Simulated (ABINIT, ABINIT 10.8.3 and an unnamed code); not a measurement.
**RbCl (Fm-3m): one GW calculation in two programs**

Aim: repeat a many-body step on RbCl (Fm-3m) in a second program.

Main program and level: ABINIT 10.8.3 and the unnamed code; PBE and many-body steps on it, plane waves.

## (1) Set-up

It takes space group Fm-3m (No. 225, cubic). The conventional cell has a = 6.579 Å, b = 6.579 Å, c = 6.579 Å, α = 90.00°, β = 90.00°, γ = 90.00°. Nearest to Rb lie 6 Cl at 3.29 Å. Nearest to Cl lie 6 Rb at 3.29 Å. Farther neighbours and most contacts between anions are not listed.

The cell and positions come from the Crystallography Open Database and are kept as given unless a step says otherwise.

## (2) Empty states on the mesh, 4×4×4 mesh, 1309 bands

This step: ABINIT 10.8.3; DFT, PBE, plane waves, norm-conserving pseudopotentials.

The sums over transitions need many empty states on a uniform mesh; this step solves for them.

run.abi

```
acell 3*1.0 Angstrom
rprim 
  0.000000000000 3.289500000000 3.289500000000
  3.289500000000 0.000000000000 3.289500000000
  3.289500000000 3.289500000000 -0.000000000000
ntypat 2
znucl 37 17
natom 2
typat 1 2
xred 
  0.000000000000 0.000000000000 0.000000000000
  0.500000000000 0.500000000000 0.500000000000
pp_dirpath "pseudos"
pseudos "Rb.upf, Cl.upf"
ecut 25
ngkpt 4 4 4
nshiftk 1
shiftk 0 0 0
kptopt 1
chksymbreak 0
irdden 1
istwfk *1
nband 1309
prtvol 0
optdriver 6
gwr_task "HDIAGO"
paral_kgb 0
occopt 1
indata_prefix "in"
outdata_prefix "out"
tmpdata_prefix "tmp"
```

The run is started by

```console
> OMP_NUM_THREADS=1 mpirun -n 4 abinit run.abi > log
```

The log of the run:

```text
.Version 10.8.3 of ABINIT. v10.8.2 released Aug 2026.

 Symmetries : space group Fm -3 m (#225); Bravais cF (face-center cubic)
[... echo of the input left out ...]
== DATASET  1 ==================================================================
-   mpi_nproc: 4, omp_nthreads: 1 (-1 if OMP is not activated)

--- !DatasetInfo
iteration_state: {dtset: 1, }
dimensions: {natom: 2, nkpt: 8, mband: 1309, nsppol: 1, nspinor: 1, nspden: 1, mpw: 2884, }
cutoff_energies: {ecut:  25.0, pawecutdg:  -1.0, }
[...]
Direct band gap semiconductor
 Fundamental gap:     5.003 (eV)
   VBM:    -1.409 (eV) at k: [ 0.0000E+00,  0.0000E+00,  0.0000E+00]
   CBM:     3.594 (eV) at k: [ 0.0000E+00,  0.0000E+00,  0.0000E+00]
 Direct gap:         5.003 (eV) at k: [ 0.0000E+00,  0.0000E+00,  0.0000E+00]

== END DATASET(S) ==============================================================
================================================================================

 -outvars: echo values of variables after computation  --------
           etotal      0.0000000000E+00
            nband        1309
             nkpt           8
          spgroup         225
 [... the other variables as echoed above ...]

 Calculation completed.
```

Run time: 35 s. Hardware: 4 MPI ranks of Intel Xeon Platinum 8488C (Sapphire Rapids), shared host; peak memory 2.2 GiB; 2.3 min of CPU time.

This step gave:

| Property | Result |
| --- | --- |
| gap | 5.003 eV |
| k of the valence top | 0, 0, 0 |
| k of the conduction bottom | 0, 0, 0 |
| least direct gap | 5.003 eV |
| k points computed | 8 |
| lowest point of the top converged band, above the valence top | 393.1844 eV |

On this mesh the gap is 5.003 eV.

The density comes from a self-consistent run that is not shown.

## (3) Screening, 4×4×4 mesh, 535 bands, screening to 283 eV

The RPA dielectric matrix is built and inverted for each q.

This step: RPA screening on PBE, plane waves, norm-conserving pseudopotentials.

Edit run.abi of step 2 so:

```diff
@@ -20,10 +20,11 @@
 chksymbreak 0
-irdden 1
 istwfk *1
-nband 1309
-prtvol 0
-optdriver 6
-gwr_task "HDIAGO"
-paral_kgb 0
 occopt 1
+irdwfk 1
+optdriver 3
+nband 535
+ecuteps 10.4
+inclvkb 2
+awtr 1
+symchi 1
 indata_prefix "in"
```

The log of the run:

```text
.Version 10.8.3 of ABINIT. v10.8.2 released Aug 2026.

 Symmetries : space group Fm -3 m (#225); Bravais cF (face-center cubic)
[... echo of the input left out ...]
== DATASET  1 ==================================================================
-   mpi_nproc: 4, omp_nthreads: 1 (-1 if OMP is not activated)

--- !DatasetInfo
iteration_state: {dtset: 1, }
dimensions: {natom: 2, nkpt: 8, mband: 535, nsppol: 1, nspinor: 1, nspden: 1, mpw: 2884, }
cutoff_energies: {ecut:  25.0, pawecutdg:  -1.0, }
electrons: {nelect:   1.60000000E+01, charge:   0.00000000E+00, occopt:   1.00000000E+00, tsmear:   1.00000000E-02, }

 SCREENING: Calculation of the susceptibility and dielectric matrices

 Based on a program developped by R.W. Godby, V. Olevano, G. Onida, and L. Reining.
 Incorporated in ABINIT by V. Olevano, G.-M. Rignanese, and M. Torrent.
.Using double precision arithmetic ; gwpc =  8

[... cell and pseudopotentials left out ...]
--------------------------------------------------------------------------------

 ==== K-mesh for the wavefunctions ====
 Number of points in the irreducible wedge :     8
[... list of points left out ...]
 Together with 48 symmetry operations and time-reversal symmetry
 yields    64 points in the full Brillouin Zone.

 ==== Q-mesh for the screening function ====
 Number of points in the irreducible wedge :     8
[... list of points left out ...]
 Together with 48 symmetry operations and time-reversal symmetry
 yields    64 points in the full Brillouin Zone.

 setmesh: FFT mesh size selected  =    36x   36x   36
          total number of points  =        46656

 vcoul_init : cutoff-mode = AUXILIARY_FUNCTION
 q-points for optical limit:   1
     1)      0.000010    0.000020    0.000030

- screening: taking advantage of time-reversal symmetry
- Maximum band index for partially occupied states nbvw = 8
- Remaining bands to be divided among processors   nbcw = 527
- Number of bands treated by each node ~131

 Number of electrons calculated from density =   16.0000; Expected =   16.0000
 average of density, n =  0.033305
 r_s =    1.9281
 omega_plasma =   17.6038 [eV]

 calculating chi0 at frequencies [eV] :
  1    0.000000E+00    0.000000E+00
  2    0.000000E+00    1.760384E+01

--------------------------------------------------------------------------------
  q-point number  1        q = ( 0.000000, 0.000000, 0.000000) [r.l.u.]
--------------------------------------------------------------------------------
[... chi0 elements left out ...]
 For q-point:  0.000010 0.000020 0.000030
  dielectric constant =   2.1892
  dielectric constant without local fields =   2.6010

  Average fulfillment of the sum rule on Im[epsilon] for q-point    1 :     94.98  [%]
[... wings left out ...]
  q-point number  2        q = ( 0.250000, 0.000000, 0.000000) [r.l.u.]
--------------------------------------------------------------------------------
[... chi0 elements left out ...]
  Average fulfillment of the sum rule on Im[epsilon] for q-point    2 :     95.81  [%]

 [... 6 further q-points ...]
```

Elapsed: 4.9 min, on 4 MPI ranks; peak memory 4 GiB.

Numbers from this step:

```yaml
eps_infinity_with_local_fields_on_this_mesh_along_the_program_s_q_direction: 2.189
the_same_without_local_fields: 2.601
plasma_frequency: 17.60 eV
plane_waves_in_the_screening_matrix: 749
```

Local fields lower ε∞ by 16 %.

## (4) ABINIT, norm-conserving, Godby-Needs plasmon pole

The self-energy is evaluated for the states that the input lists, and the levels follow from it, in one-shot runs by the linearised quasiparticle equation.

This step: G0W0 on PBE, plane waves, norm-conserving pseudopotentials.

Edit run.abi of step 3 so:

```diff
@@ -23,8 +23,15 @@
 irdwfk 1
-optdriver 3
+optdriver 4
 nband 535
+gwcalctyp 0
+ecutsigx 25
+symsigma 1
+nkptgw 1
+kptgw 
+  0.0000000000 0.0000000000 0.0000000000
+bdgw 
+  6 12
 ecuteps 10.4
-inclvkb 2
-awtr 1
-symchi 1
+irdscr 1
+ppmodel 1
 indata_prefix "in"
```

The log of the run:

```text
.Version 10.8.3 of ABINIT. v10.8.2 released Aug 2026.

 Symmetries : space group Fm -3 m (#225); Bravais cF (face-center cubic)
[... echo of the input left out ...]
== DATASET  1 ==================================================================
-   mpi_nproc: 4, omp_nthreads: 1 (-1 if OMP is not activated)

--- !DatasetInfo
iteration_state: {dtset: 1, }
dimensions: {natom: 2, nkpt: 8, mband: 535, nsppol: 1, nspinor: 1, nspden: 1, mpw: 2884, }
cutoff_energies: {ecut:  25.0, pawecutdg:  -1.0, }
electrons: {nelect:   1.60000000E+01, charge:   0.00000000E+00, occopt:   1.00000000E+00, tsmear:   1.00000000E-02, }

 SIGMA: Calculation of the GW corrections

 Based on a program developped by R.W. Godby, V. Olevano, G. Onida, and L. Reining.
 Incorporated in ABINIT by V. Olevano, G.-M. Rignanese, and M. Torrent.
.Using double precision arithmetic ; gwpc =  8

[... cell and pseudopotentials left out ...]
--------------------------------------------------------------------------------

 ==== K-mesh for the wavefunctions ====
 Number of points in the irreducible wedge :     8
[... list of points left out ...]
 Together with 48 symmetry operations and time-reversal symmetry
 yields    64 points in the full Brillouin Zone.

 ==== Q-mesh for screening function ====
 Number of points in the irreducible wedge :     8
[... list of points left out ...]
 Together with 48 symmetry operations and time-reversal symmetry
 yields    64 points in the full Brillouin Zone.

 vcoul_init : cutoff-mode = AUXILIARY_FUNCTION
 q-points for optical limit:   1
     1)      0.000010    0.000020    0.000030
 setmesh: FFT mesh size selected  =    40x   40x   40
          total number of points  =        64000

 Number of electrons calculated from density =   16.0000; Expected =   16.0000
 average of density, n =  0.033305
 r_s =    1.9281
 omega_plasma =   17.6038 [eV]

 === KS Band Gaps ===
  >>>> For spin  1
   Minimum direct gap =   5.0027 [eV], located at k-point      :   0.0000  0.0000  0.0000
   Fundamental gap    =   5.0027 [eV], Top of valence bands at :   0.0000  0.0000  0.0000
                                       Bottom of conduction at :   0.0000  0.0000  0.0000
 SIGMA fundamental parameters:
 PLASMON POLE MODEL  1
 number of plane-waves for SigmaX                 2837
 number of plane-waves for SigmaC and W            749
 number of plane-waves for wavefunctions          2837
 number of bands                                   535
 number of independent spin polarizations            1
 number of spinorial components                      1
 number of k-points in IBZ                           8
 number of q-points in IBZ                           8
 number of symmetry operations                      48
 number of k-points in BZ                           64
 number of q-points in BZ                           64
 number of frequencies for dSigma/dE                 9
 frequency step for dSigma/dE [eV]                0.25
 number of omega for Sigma on real axis              0
 max omega for Sigma on real axis  [eV]           0.00
 zcut for avoiding poles [eV]                     0.10

 EPSILON^-1 parameters (SCR file):
 dimension of the eps^-1 matrix on file            749
 dimension of the eps^-1 matrix used               749
 number of plane-waves for wavefunctions          2837
 number of bands                                   535
 number of q-points in IBZ                           8
 number of frequencies                               2
 number of real frequencies                          1
 number of imag frequencies                          1

 matrix elements of self-energy operator (all in [eV])

 Perturbative Calculation

--- !SelfEnergy_ee
iteration_state: {dtset: 1, }
kpoint     : [   0.000,    0.000,    0.000, ]
spin       : 1
KS_gap     :    5.003
QP_gap     :    7.926
Delta_QP_KS:    2.923
data: !SigmaeeData |
     Band     E0 <VxcDFT>   SigX SigC(E0)      Z dSigC/dE  Sig(E)    E-E0       E
        6  -1.409 -14.024 -18.548   1.620   0.804  -0.243 -16.360  -2.335  -3.745
        7  -1.409 -14.024 -18.548   1.620   0.804  -0.243 -16.360  -2.335  -3.745
        8  -1.409 -14.024 -18.548   1.620   0.804  -0.243 -16.360  -2.335  -3.745
        9   3.594  -6.590  -3.001  -2.917   0.874  -0.144  -6.003   0.588   4.181
       10   6.578  -7.734  -3.429  -2.967   0.871  -0.148  -6.569   1.165   7.743
       11   6.578  -7.734  -3.429  -2.967   0.871  -0.148  -6.569   1.165   7.743
       12   6.578  -7.734  -3.429  -2.967   0.871  -0.148  -6.569   1.165   7.743

== END DATASET(S) ==============================================================
================================================================================

 -outvars: echo values of variables after computation  --------
           etotal      0.0000000000E+00
            nband         535
             nkpt           8
          spgroup         225
 [... the other variables as echoed above ...]

 Calculation completed.
```

Run time: 2.7 min. Hardware: 4 MPI ranks; peak memory 4.7 GiB.

Numbers from this step:

```
G0W0 gap on the points computed              : 7.926 eV
starting gap on the mesh                     : 5.003 eV
k of the valence top                         : 0, 0, 0
k of the conduction bottom                   : 0, 0, 0
Z at the valence top                         : 0.804
Z at the conduction bottom                   : 0.874
least direct G0W0 gap on the computed points : 7.926 eV
```

The gap on the mesh goes from 5.00 eV to 7.93 eV, a correction of +2.92 eV.

## (5) Screening, 4×4×4 mesh, 535 bands, screening to 283 eV

This step: RPA screening on PBE, plane waves, norm-conserving pseudopotentials.

Edit run.abi of step 4 so:

```diff
@@ -23,15 +23,14 @@
 irdwfk 1
-optdriver 4
+optdriver 3
 nband 535
-gwcalctyp 0
-ecutsigx 25
-symsigma 1
-nkptgw 1
-kptgw 
-  0.0000000000 0.0000000000 0.0000000000
-bdgw 
-  6 12
 ecuteps 10.4
-irdscr 1
-ppmodel 1
+inclvkb 2
+awtr 1
+symchi 1
+gwcalctyp 2
+nfreqre 16
+freqremax 40 eV
+nfreqim 8
+spmeth 1
+nomegasf 120
 indata_prefix "in"
```

The log of the run:

```text
.Version 10.8.3 of ABINIT. v10.8.2 released Aug 2026.

 Symmetries : space group Fm -3 m (#225); Bravais cF (face-center cubic)
[... echo of the input left out ...]
== DATASET  1 ==================================================================
-   mpi_nproc: 4, omp_nthreads: 1 (-1 if OMP is not activated)

--- !DatasetInfo
iteration_state: {dtset: 1, }
dimensions: {natom: 2, nkpt: 8, mband: 535, nsppol: 1, nspinor: 1, nspden: 1, mpw: 2884, }
cutoff_energies: {ecut:  25.0, pawecutdg:  -1.0, }
electrons: {nelect:   1.60000000E+01, charge:   0.00000000E+00, occopt:   1.00000000E+00, tsmear:   1.00000000E-02, }

 SCREENING: Calculation of the susceptibility and dielectric matrices

 Based on a program developped by R.W. Godby, V. Olevano, G. Onida, and L. Reining.
 Incorporated in ABINIT by V. Olevano, G.-M. Rignanese, and M. Torrent.
.Using double precision arithmetic ; gwpc =  8

[... cell and pseudopotentials left out ...]
--------------------------------------------------------------------------------

 ==== K-mesh for the wavefunctions ====
 Number of points in the irreducible wedge :     8
[... list of points left out ...]
 Together with 48 symmetry operations and time-reversal symmetry
 yields    64 points in the full Brillouin Zone.

 ==== Q-mesh for the screening function ====
 Number of points in the irreducible wedge :     8
[... list of points left out ...]
 Together with 48 symmetry operations and time-reversal symmetry
 yields    64 points in the full Brillouin Zone.

 setmesh: FFT mesh size selected  =    36x   36x   36
          total number of points  =        46656

 vcoul_init : cutoff-mode = AUXILIARY_FUNCTION
 q-points for optical limit:   1
     1)      0.000010    0.000020    0.000030

- screening: taking advantage of time-reversal symmetry
- Maximum band index for partially occupied states nbvw = 8
- Remaining bands to be divided among processors   nbcw = 527
- Number of bands treated by each node ~131

 Number of electrons calculated from density =   16.0000; Expected =   16.0000
 average of density, n =  0.033305
 r_s =    1.9281
 omega_plasma =   17.6038 [eV]

 calculating chi0 at frequencies [eV] :
  1    0.000000E+00    0.000000E+00
  2    2.666667E+00    0.000000E+00
  3    5.333333E+00    0.000000E+00
[...]
23    0.000000E+00    4.483392E+01
 24    0.000000E+00    6.312665E+01

--------------------------------------------------------------------------------
  q-point number  1        q = ( 0.000000, 0.000000, 0.000000) [r.l.u.]
--------------------------------------------------------------------------------
[... chi0 elements left out ...]
  [... further frequencies ...]

 No. of calculated frequencies >  15, stop printing
 For q-point:  0.000010 0.000020 0.000030
  dielectric constant =   2.2085
  dielectric constant without local fields =   2.6279

  Average fulfillment of the sum rule on Im[epsilon] for q-point    1 :     94.98  [%]
[... wings left out ...]
  q-point number  2        q = ( 0.250000, 0.000000, 0.000000) [r.l.u.]
--------------------------------------------------------------------------------
[... chi0 elements left out ...]
  [... further frequencies ...]

 No. of calculated frequencies >  15, stop printing
  Average fulfillment of the sum rule on Im[epsilon] for q-point    2 :     95.81  [%]

 [... 6 further q-points ...]
```

Elapsed: 24 min, on 4 MPI ranks; peak memory 6.1 GiB; 1.6 h of CPU time.

This step gave:

| Quantity | Value |
| --- | --- |
| ε∞ with local fields, on this mesh, along the program's q direction | 2.208 |
| the same without local fields | 2.628 |
| plasma frequency | 17.60 eV |
| plane waves in the screening matrix | 749 |

(Part 1 of 2 ends here.)

[Paths, hosts, dates, memory and timing lines, banners, echoed tables and standing remarks are left out of the program output.]

[Logs are printed without paths, hosts, clocks, repeated set-up lines and the standing remarks that a program may print on its own settings, such as how far it seeks lower states.]

[Runs of the session that timed out or met a known fault of the program may be left out.]

[Hosts, paths, dates, database ids (printed as entryN), source tags and the programs' standing remarks are cut or masked in the printed files.]

[G0W0 gaps are taken among the corrected bands and points alone; a level outside them can change the order at an edge.]

[Where the unnamed code stands beside ABINIT at settings called matched, ABINIT's density can come from a denser mesh and the files from another edition; pairs whose starting gaps differed by over 0.03 eV were left out, so agreement reads better than it is.]
